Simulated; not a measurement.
## Phonons of SrHg (Pm-3m) against volume

Wanted: mode Grüneisen parameters of SrHg (Pm-3m).

Calculated with an electronic-structure code; DFT PBEsol, scalar-relativistic, plane waves, PAW; PAW set soft_1.

## (1) The starting structure

It takes space group Pm-3m (No. 221, cubic). The conventional cell has a = 3.918 Å, b = 3.918 Å, c = 3.918 Å, α = 90.00°, β = 90.00°, γ = 90.00°. Nearest to Sr lie 8 Hg at 3.39 Å. Hg has 8 Sr at 3.39 Å nearest. Farther neighbours are not listed.

Coordinates:

```cif
data_structure
_symmetry_space_group_name_H-M 'Pm-3m'
_symmetry_Int_Tables_number 221
_cell_length_a 3.9180
_cell_length_b 3.9180
_cell_length_c 3.9180
_cell_angle_alpha 90.000
_cell_angle_beta 90.000
_cell_angle_gamma 90.000
_cell_volume 60.14
loop_
_atom_site_label
_atom_site_type_symbol
_atom_site_symmetry_multiplicity
_atom_site_Wyckoff_symbol
_atom_site_fract_x
_atom_site_fract_y
_atom_site_fract_z
_atom_site_occupancy
Sr1 Sr 1 b 0.50000 0.50000 0.50000 1
Hg1 Hg 1 a 0.00000 0.00000 0.00000 1
```

## (2) Phonons on a q mesh

The cell comes from relaxations at this level that are not shown. Stability and thermal properties need the whole zone. Linear response on a 4×4×4 q mesh gives force constants as far as a supercell of that size would.

File input.yaml:

```yaml
crystal:
  lattice:
    - [3.9180003501, 0.0, 0.0]
    - [0.0, 3.9180003501, 0.0]
    - [0.0, 0.0, 3.9180003501]
  atoms:
    - { symbol: Sr, position: [0.5, 0.5, 0.5] }
    - { symbol: Hg, position: [0.0, 0.0, 0.0] }
kpoints:
  mp_grid: { grid: [12, 12, 12] }
hamiltonian:
  xc: pbesol
  pseudopotentials: { kind: paw, paw: { folder: soft_1 }, xc_functional: pbe }
scf:
  occupations: { method: methfessel_paxton, width: 0.2 }
output:
  eigenvalues: true
phonons:
  method: dfpt
  qmesh: [4, 4, 4]
  temperatures: { t_max: 1000, t_step: 50 }
  qpath:
    path:
      - [[0.0, 0.0, 0.0], [0.0, 0.5, 0.0], [0.5, 0.5, 0.0], [0.0, 0.0, 0.0], [0.5, 0.5, 0.5], [0.0, 0.5, 0.0]]
      - [[0.5, 0.5, 0.5], [0.5, 0.5, 0.0]]
    npoints: 10
```

On the command line:

```
> dft run input.yaml --threads 4 --pin off --max-ram 10240MiB --backend cpu --events-out ev --progress --plain --runs-dir out
```

Numbers of over 12 decimals in the logs are rounded to 6 here.

The log of the run:

```text
Engine: dft, aarch64-unknown-linux-gnu
Pseudopotentials: kind: paw
Pseudopotential: Sr, paw, valence charge 10, recommended cutoff 420 eV (normal), soft_1/Sr.paw
Pseudopotential: Hg, paw, valence charge 20, recommended cutoff 420 eV (normal), soft_1/Hg.paw
Functional definition: PBEsol
  exchange = pbesol_x
  correlation = pbesol_c
Crystal: 2 atoms, lattice volume = 60.144 Å³
Basis set: ecut = 420 eV, 1189 PW (Γ), exchange–correlation on 54×54×54 points (8 copies of the dense FFT grid, shifted against one another)
Bands: 19, of which v1, the nominal top of the filled ones, is band 15 counted from 1 (14 counted from 0)
Symmetry: 48 space group operations
k-points: 84 of 1728
Non-local potential: Sr, projectors of the file, l = 0: 3, l = 1: 2, l = 2: 2
Non-local potential: Hg, projectors of the file, l = 0: 3, l = 1: 2, l = 2: 2, l = 3: 1
PAW form: soft (Blöchl's): semilocal exchange-correlation on the pseudo side does not see the compensation charge
PAW frozen core: Sr, regenerated for the run's functional, and the local potential with it (the file was generated under x = pbe(κ = 0.804, μ = 0.219515), c = pbe(β = 0.066725))
PAW frozen core: Hg, regenerated for the run's functional, and the local potential with it (the file was generated under x = pbe(κ = 0.804, μ = 0.219515), c = pbe(β = 0.066725))
PAW one-centre angular grid: Sr, 110 points (default); XC on 64 Gauss nodes
PAW one-centre angular grid: Hg, 590 points (default); XC on 64 Gauss nodes
Initial density: superposition of atomic densities (chi_scale 0.1, normalization cell, long waves kept (reshape's long-wave potential 0.00 eV rms))
Initial wavefunctions: pseudopotential atomic-orbital guess
Functional: x = pbesol(κ = 0.804, μ = 0.123457), c = pbesol(β = 0.046)
SCF iter   1: F=—  HF=-17166.026288 eV  |F-HF|=—  |Δ(HF+E_count)|=         —  Δρ=9.07e-2  dr2=9.31e0  ethr=3.10e-3  ⟨swp⟩=7.2  Hψ=9403  notcnv=0
preconditioner: auto → Kerker (q_TF=auto, 2.430 Å⁻¹)  [metal: Δε(μ)=0.015 eV  Ē_g=10.540 eV  σ=0.200 eV  W_gap=0.06  n_scr=18 (ndim 8)  ℏωp=21.4 eV  f_vac=0.000  D(μ)=1.62/eV (n_scr^D=6)]
SCF iter   2: F=—  HF=-17163.859460 eV  |F-HF|=—  |Δ(HF+E_count)|=    2.17e0  S|Δr|=    0.00e0  Δρ=2.96e-2  dr2=1.38e0  ethr=3.10e-3  ⟨swp⟩=2.9  Hψ=3927  notcnv=0
SCF iter   3: F=—  HF=-17163.449176 eV  |F-HF|=—  |Δ(HF+E_count)|=   4.10e-1  S|Δr|=    0.00e0  Δρ=1.29e-2  dr2=2.40e-1  ethr=3.10e-3  ⟨swp⟩=2.8  Hψ=2935  notcnv=0  defer=1
SCF iter   4: F=—  HF=-17163.360338 eV  |F-HF|=—  |Δ(HF+E_count)|=   8.88e-2  S|Δr|=    0.00e0  Δρ=3.86e-3  dr2=1.02e-2  ethr=8.00e-4  ⟨swp⟩=2.3  Hψ=2848  notcnv=0  defer=1
SCF iter   5: F=—  HF=-17163.357519 eV  |F-HF|=—  |Δ(HF+E_count)|=   2.82e-3  S|Δr|=    0.00e0  Δρ=8.09e-4  dr2=4.97e-4  ethr=3.41e-5  ⟨swp⟩=2.0  Hψ=2311  notcnv=0  defer=1
SCF iter   6: F=—  HF=-17163.357531 eV  |F-HF|=—  |Δ(HF+E_count)|=   1.11e-5  S|Δr|=    0.00e0  Δρ=1.68e-4  dr2=2.36e-5  ethr=1.66e-6  ⟨swp⟩=2.3  Hψ=2400  notcnv=0  defer=1
SCF iter   7: F=—  HF=-17163.357525 eV  |F-HF|=—  |Δ(HF+E_count)|=   5.18e-6  S|Δr|=    0.00e0  Δρ=3.96e-5  dr2=1.05e-6  ethr=7.87e-8  ⟨swp⟩=2.1  Hψ=2416  notcnv=0  defer=1
SCF iter   8: F=—  HF=-17163.357529 eV  |F-HF|=—  |Δ(HF+E_count)|=   3.66e-6  S|Δr|=    0.00e0  Δρ=7.28e-6  dr2=2.91e-8  ethr=3.49e-9  ⟨swp⟩=2.0  Hψ=2443  notcnv=0  defer=1
SCF iter   9: F=—  HF=-17163.357529 eV  |F-HF|=—  |Δ(HF+E_count)|=   1.20e-8  S|Δr|=    0.00e0  Δρ=1.07e-6  dr2=6.23e-10  ethr=9.69e-11  ⟨swp⟩=2.5  Hψ=2427  notcnv=0  defer=1
SCF iter  10: F=—  HF=-17163.357529 eV  |F-HF|=—  |Δ(HF+E_count)|=  2.55e-10  S|Δr|=    0.00e0  Δρ=2.61e-7  dr2=5.44e-11  ethr=2.08e-12  ⟨swp⟩=2.7  Hψ=2931  notcnv=0  defer=1
SCF iter  11: F=-17163.357529 eV  HF=-17163.357529 eV  |F-HF|=0.00e0  |Δ(HF+E_count)|=  1.09e-11  S|Δr|=    0.00e0  Δρ=5.46e-8  dr2=1.51e-12  ethr=1.00e-12  ⟨swp⟩=8.7  Hψ=9275  notcnv=0
SCF 1 converged in 11 iterations: F = -17163.357529 eV  dr2 = 1.51e-12
  greatest PAW one-centre occupation: 1.000 electrons in one spin orbital (limit 2), on the Hg atom at site 1 (counted from 0), in its partial waves of l = 0
Initial density: read from a saved state, or passed on in memory by an earlier SCF of this step, an earlier step, the calling program or the single point that the run made first
iter 1 solved again at ethr=9.37e-7 eV; its pass at ethr=3.10e-3 eV (dr2=2.81e-4 eV) is discarded
SCF iter   1: F=—  HF=-17163.357527 eV  |F-HF|=—  |Δ(HF+E_count)|=         —  Δρ=1.84e-6  dr2=8.85e-10  ethr=9.37e-7  ⟨swp⟩=4.1  Hψ=13421  notcnv=0
eigensolver tolerance schedule: the retry pair's looser diagonalisation over-reported the residual by 317746.80 of it (diagonalisation noise at an unbounded share of the residual, at the tolerance the schedule requests for it); recorded, not acted on — ethr = c·dr2/N_el stays at c = 1.0e-1
preconditioner: auto → Kerker (q_TF=auto, 2.430 Å⁻¹)  [metal: Δε(μ)=0.008 eV  Ē_g=12.056 eV  σ=0.200 eV  W_gap=0.03  n_scr=18 (ndim 8)  ℏωp=21.4 eV  f_vac=0.000  D(μ)=1.71/eV (n_scr^D=6)]
SCF iter   2: F=—  HF=-17163.357529 eV  |F-HF|=—  |Δ(HF+E_count)|=   2.40e-6  S|Δr|=    0.00e0  Δρ=9.01e-7  dr2=2.19e-10  ethr=2.95e-12  ⟨swp⟩=4.8  Hψ=5334  notcnv=0
SCF iter   3: F=—  HF=-17163.357529 eV  |F-HF|=—  |Δ(HF+E_count)|=  2.18e-11  S|Δr|=    0.00e0  Δρ=5.74e-7  dr2=8.24e-11  ethr=1.00e-12  ⟨swp⟩=1.0  Hψ=1596  notcnv=0
SCF iter   4: F=—  HF=-17163.357529 eV  |F-HF|=—  |Δ(HF+E_count)|=  1.46e-11  S|Δr|=    0.00e0  Δρ=3.78e-7  dr2=3.71e-11  ethr=1.00e-12  ⟨swp⟩=1.0  Hψ=1596  notcnv=0
SCF iter   5: F=—  HF=-17163.357529 eV  |F-HF|=—  |Δ(HF+E_count)|=  7.28e-12  S|Δr|=    0.00e0  Δρ=2.42e-7  dr2=1.56e-11  ethr=1.00e-12  ⟨swp⟩=1.0  Hψ=1596  notcnv=0
SCF iter   6: F=-17163.357529 eV  HF=-17163.357529 eV  |F-HF|=0.00e0  |Δ(HF+E_count)|=  7.28e-12  S|Δr|=    0.00e0  Δρ=1.56e-7  dr2=6.87e-12  ethr=1.00e-12  ⟨swp⟩=3.2  Hψ=3432  notcnv=0
SCF 2 converged in 6 iterations: F = -17163.357529 eV  dr2 = 6.87e-12
phonons: the bands overlap, so this run is a metal and interpolates without the dipole-dipole term. If the crystal is really an insulator or semiconductor, its LO-TO splitting is missing
NSCF: frozen V_eff on 84 k-points
NSCF: frozen V_eff on 196 k-points
DFPT response loops at q = (0, 0, 0) (fractional): preconditioner auto → Kerker (q_TF=auto, 2.430 Å⁻¹) (partly filled bands, converged f_vac=0.000); β = 1.00, the filter's whole step (`scf.mixing.beta` (0.50) is not read by the response loops under this deck's `scf.mixing.preconditioner`; to damp them name `kerker` or `kerker_dos`, under which they read `scf.mixing.beta`, and type it under 1.00, their step now; both keys bind the ground state too); Broyden in place of MSR1
NSCF: frozen V_eff on 1176 k-points
DFPT response loops at q = (0, 0, 0.25) (fractional): mixed as the last ones told, above
NSCF: frozen V_eff on 686 k-points
DFPT response loops at q = (0, 0, -0.5) (fractional): mixed as the last ones told, above
NSCF: frozen V_eff on 2016 k-points
DFPT response loops at q = (0, 0.25, 0.25) (fractional): mixed as the last ones told, above
NSCF: frozen V_eff on 1176 k-points
DFPT response loops at q = (0, 0.25, -0.5) (fractional): mixed as the last ones told, above
NSCF: frozen V_eff on 686 k-points
DFPT response loops at q = (0, -0.5, -0.5) (fractional): mixed as the last ones told, above
NSCF: frozen V_eff on 1872 k-points
DFPT response loops at q = (0.25, 0.25, 0.25) (fractional): mixed as the last ones told, above
NSCF: frozen V_eff on 2016 k-points
DFPT response loops at q = (0.25, 0.25, -0.5) (fractional): mixed as the last ones told, above
NSCF: frozen V_eff on 1176 k-points
DFPT response loops at q = (0.25, -0.5, -0.5) (fractional): mixed as the last ones told, above
NSCF: frozen V_eff on 392 k-points
DFPT response loops at q = (-0.5, -0.5, -0.5) (fractional): mixed as the last ones told, above
SCF converged after 11 iterations
Stability not checked: this state was not tested for a lower state beside it, because cold or Methfessel-Paxton smearing, or corrected tetrahedra, fill the levels in a way that the test cannot read (fill_not_monotonic; see scf.lower_state_search)
Free energy (F): -17163.357529 eV
Harris-Foulkes:  -17163.357529 eV  (|F-HF|=0.00e0)
Internal energy: -17163.353270 eV  (E = F + TS)
E sigma→0 (E₀):  -17163.356464 eV
Entropy (-TS):   -0.004259 eV (-2.130 meV/atom)
Fermi energy:    10.762237 eV
--- Per-component energies (eV) ---
  E_band       = -549.656961
  E_kinetic    = 808.068212
  E_local      = -3746.890716  (includes V_loc(G=0)·N_el)
  E_nonlocal   = 319.630478
  E_hartree    = 1487.304669
  E_xc         = -383.003887
  E_vxc        = -404.826271  (∫ρ·V_xc dr)
  E_paw        = -12452.514827  (= ΣΔE_a)
  E_vpaw       = -500.248416  (= ΣTr[D̂ρ^β])
  E_aug_tail   = 0.000430  (compensation charges beyond the density's cutoff)
  E_ewald      = -3196.410686
  E_core_change = 0.463058  (= ΣΔE_core)
  E_smearing   = -0.004259  (= −TS)
  E_closure    = -0.000000  (closes the sum)
  Σ components = -17163.357529   (vs F -17163.357529, Δ=0.00e0)
--- Band table (eV; the first three rows and the last of 84) ---
  k-point 0: bands = [... 11 lower, 3.7460, 3.7460, 3.8327, 12.3762, 12.3762, 14.9735, 14.9735, 14.9735]
  k-point 1: bands = [... 11 lower, 3.7415, 3.7480, 3.9199, 12.2423, 12.3788, 14.6264, 14.6817, 14.6817]
  k-point 2: bands = [... 11 lower, 3.7292, 3.7536, 4.1805, 11.6557, 12.3861, 14.1692, 14.1692, 14.4266]
  k-point 83: bands = [... 11 lower, 4.0067, 4.0067, 8.3313, 9.8101, 9.8101, 9.8101, 16.2132, 16.2132]
--- Phonons (Γ-DFPT): 2 representative perturbations + reference (Σ response iterations 6) ---
  ASR residual: 3.028e-5 → 0.000e0 eV/Å²; symmetrization residual: 2.461e-5 eV/Å²
  ASR residual per site (eV/Å²): 3.03e-5 3.35e-6
  Γ frequencies (cm⁻¹): 0.00 0.00 0.00 90.53 90.53 90.53
--- Phonons (arbitrary-q DFPT): 10 irreducible q on the 4×4×4 mesh ---
  q = [0.0000, 0.0000, 0.0000] (star 1, of the zone-centre solve; hermiticity 2.68e-5, symmetrization 6.24e-12): -0.00 0.00 0.00 90.53 90.53 90.53
  q = [0.0000, 0.0000, 0.2500] (star 6, 4 solved perturbations in 1848 linear systems a pass and spin channel, the states on 588 of 1728 k-point pairs; hermiticity 2.68e-5, symmetrization 4.16e-12): 33.68 33.68 43.24 86.04 86.04 101.26
  q = [0.0000, 0.0000, -0.5000] (star 3, 4 solved perturbations in 1078 linear systems a pass and spin channel, the states on 343 of 1728 k-point pairs; hermiticity 1.40e-13, symmetrization 1.39e-11): 50.02 51.10 51.10 78.91 78.91 115.07
  q = [0.0000, 0.2500, 0.2500] (star 12, 4 solved perturbations in 3108 linear systems a pass and spin channel, the states on 1008 of 1728 k-point pairs; hermiticity 1.08e-5, symmetrization 1.95e-13): 30.14 42.69 50.82 81.23 101.60 101.86
  q = [0.0000, 0.2500, -0.5000] (star 12, 6 solved perturbations on 588 of 1728 k-point pairs; hermiticity 2.01e-5, symmetrization 1.69e-13): 37.32 43.82 51.21 74.31 102.72 116.17
  q = [0.0000, -0.5000, -0.5000] (star 3, 4 solved perturbations in 1078 linear systems a pass and spin channel, the states on 343 of 1728 k-point pairs; hermiticity 5.53e-6, symmetrization 2.28e-12): 31.92 31.92 48.61 70.12 117.50 117.50
  q = [0.2500, 0.2500, 0.2500] (star 8, 2 solved perturbations on 936 of 1728 k-point pairs; hermiticity 9.23e-6, symmetrization 2.76e-12): 41.47 41.47 47.46 98.49 101.34 101.34
  q = [0.2500, 0.2500, -0.5000] (star 12, 4 solved perturbations in 3108 linear systems a pass and spin channel, the states on 1008 of 1728 k-point pairs; hermiticity 1.29e-5, symmetrization 2.88e-12): 35.59 41.92 50.02 98.54 101.64 116.51
  q = [0.2500, -0.5000, -0.5000] (star 6, 4 solved perturbations in 1848 linear systems a pass and spin channel, the states on 588 of 1728 k-point pairs; hermiticity 8.25e-6, symmetrization 6.34e-13): 39.04 39.04 46.52 95.98 118.52 118.52
  q = [-0.5000, -0.5000, -0.5000] (star 1, 2 solved perturbations on 196 of 1728 k-point pairs; hermiticity 9.18e-14, symmetrization 1.18e-11): 44.64 44.64 44.64 119.63 119.63 119.63
  sum rule: each row above includes the acoustic sum rule's correction from the zone centre's row sums; it moved no ω² by more than (0.31 cm⁻¹)²
  mesh force constants: q→R imaginary residual 2.01e-18; ASR residual 3.028e-5 → 0.000e0 eV/Å²; symmetrization residual 1.776e-15 eV/Å²
  interpolated dispersion: 62 rows × 6 modes
  density of states and harmonic sums: on the 16×16×16 q-mesh, interpolated from the force constants of a 4×4×4 supercell (no non-analytic term)
  largest difference from the sums on the solved wave vectors: F 1.60e-2 eV, S 1.99e-5 and C_V 3.98e-6 eV/K
  zero-point energy: 0.026311 eV/cell   skipped modes (ω ≤ 0): 3   left out of the sums: 1.22e-4 of the cell's modes: C_V's classical limit lies that fraction below 3 k_B per atom; for a crystal, a wire or a layer, F and S can be off by more, and a phonons.interpolated_qmesh denser along its periods is the remedy for the sampling
```

Run time: 8.8 min. Hardware: 4 threads of Arm Neoverse V1, shared host; peak memory 2.4 GiB; 35 min of CPU time.

Numbers from this step:

| Property | Result |
| --- | --- |
| volume per atom | 30.07 Å³ |
| gap on the k-mesh | 0 eV |
| sum-rule residual before enforcement | 3.03e-5 eV/Å² |
| lowest frequency on the path | 0 cm⁻¹ |
| point group | m-3m |
| highest frequency on the path or at a solved wavevector | 119.6 cm⁻¹ |
| mean frequency | 70.7 cm⁻¹ |
| Debye temperature (second moment) | 143 K |
| logarithmic mean frequency | 63.6 cm⁻¹ |
| highest optical mode at the zone centre (no LO-TO term) | 90.53 cm⁻¹ |
| lowest optical zone-centre mode | 90.53 cm⁻¹ |
| lowest mode on the q mesh (acoustic modes at Γ apart) | 30.14 cm⁻¹ |
| zero-point energy per atom | 13.16 meV |
| heat capacity at 300 K | 24.66 J/(mol atoms K) |
| vibrational entropy at 300 K | 54.69 J/(mol atoms K) |
| edges of the widest gap between branches, on path and mesh | 51.7, 70.1 cm⁻¹ |

Frequencies (cm⁻¹) solved at each irreducible wavevector; negative means imaginary. Frequencies by wavevector, by row:

| q in reciprocal lattice units | star | mode 1 | mode 2 | mode 3 | mode 4 | mode 5 | mode 6 |
| --- | --- | --- | --- | --- | --- | --- | --- |
| 0 0 0 | 1 | 0 | 0 | 0 | 90.5 | 90.5 | 90.5 |
| 0 0 0.25 | 6 | 33.7 | 33.7 | 43.2 | 86 | 86 | 101.3 |
| 0 0 -0.5 | 3 | 50 | 51.1 | 51.1 | 78.9 | 78.9 | 115.1 |
| 0 0.25 0.25 | 12 | 30.1 | 42.7 | 50.8 | 81.2 | 101.6 | 101.9 |
| 0 0.25 -0.5 | 12 | 37.3 | 43.8 | 51.2 | 74.3 | 102.7 | 116.2 |
| 0 -0.5 -0.5 | 3 | 31.9 | 31.9 | 48.6 | 70.1 | 117.5 | 117.5 |
| 0.25 0.25 0.25 | 8 | 41.5 | 41.5 | 47.5 | 98.5 | 101.3 | 101.3 |
| 0.25 0.25 -0.5 | 12 | 35.6 | 41.9 | 50 | 98.5 | 101.6 | 116.5 |
| 0.25 -0.5 -0.5 | 6 | 39 | 39 | 46.5 | 96 | 118.5 | 118.5 |
| -0.5 -0.5 -0.5 | 1 | 44.6 | 44.6 | 44.6 | 119.6 | 119.6 | 119.6 |

Symmetry leaves 10 wavevectors to solve. The lowest mode among them, the acoustic zeros apart, lies at q = (0, 0.25, 0.25) and is real, 30.1 cm⁻¹.

## (3) Relaxing at another volume, volume ratio 0.97

The volume is scaled by 0.97 and held; symmetry leaves nothing to relax, so this is a single point. The modes can then be followed against volume.

input.yaml, the sections that differ from step 2:

```yaml
crystal:
  lattice:
    - [3.878421883, 0.0, 0.0]
    - [0.0, 3.878421883, 0.0]
    - [0.0, 0.0, 3.878421883]
  atoms:
    - { symbol: Sr, position: [0.5, 0.5, 0.5] }
    - { symbol: Hg, position: [0.0, 0.0, 0.0] }
output:
  forces: true
  stress: true
  eigenvalues: true
# kpoints, hamiltonian, scf: as in step 2
# phonons: removed
```

The log of the run:

```text
[...]
Crystal: 2 atoms, lattice volume = 58.340 Å³
Basis set: ecut = 420 eV, 1189 PW (Γ), exchange–correlation on 54×54×54 points (8 copies of the dense FFT grid, shifted against one another)
Bands: 19, of which v1, the nominal top of the filled ones, is band 15 counted from 1 (14 counted from 0)
Symmetry: 48 space group operations
[...]
k-points: 84 of 1728
[...]
--- Band table (eV; the first three rows and the last of 84) ---
  k-point 0: bands = [... 11 lower, 4.1099, 4.1099, 4.1273, 12.7969, 12.7969, 15.4946, 15.4946, 15.4946]
  k-point 1: bands = [... 11 lower, 4.1052, 4.1121, 4.2182, 12.6688, 12.7978, 15.1535, 15.1849, 15.1849]
  k-point 2: bands = [... 11 lower, 4.0927, 4.1181, 4.4897, 12.0952, 12.8004, 14.6464, 14.6464, 14.9419]
  k-point 83: bands = [... 11 lower, 4.3876, 4.3876, 8.7875, 10.1494, 10.1494, 10.1494, 16.8224, 16.8224]
[key lines of the parts left out:]
SCF converged after 8 iterations
Free energy (F): -17163.351646 eV
Fermi energy:    11.175285 eV
P = ⅓ Tr σ = 1.0750 GPa (10.750 kbar)
```

Wall time 1.6 s (4 threads); peak memory 0.38 GiB.

This step gave:

| Quantity | Value |
| --- | --- |
| pressure | 1.075 GPa |
| volume per atom | 29.17 Å³ |

The run ends at a pressure of 1.08 GPa.

(Continued in part 2 of 2.)

[Logs are printed without paths, hosts, clocks, repeated set-up lines and the standing remarks that a program may print on its own settings, such as how far it seeks lower states.]

[Hosts, paths, dates, database ids (printed as entryN), source tags and the programs' standing remarks are cut or masked in the printed files.]
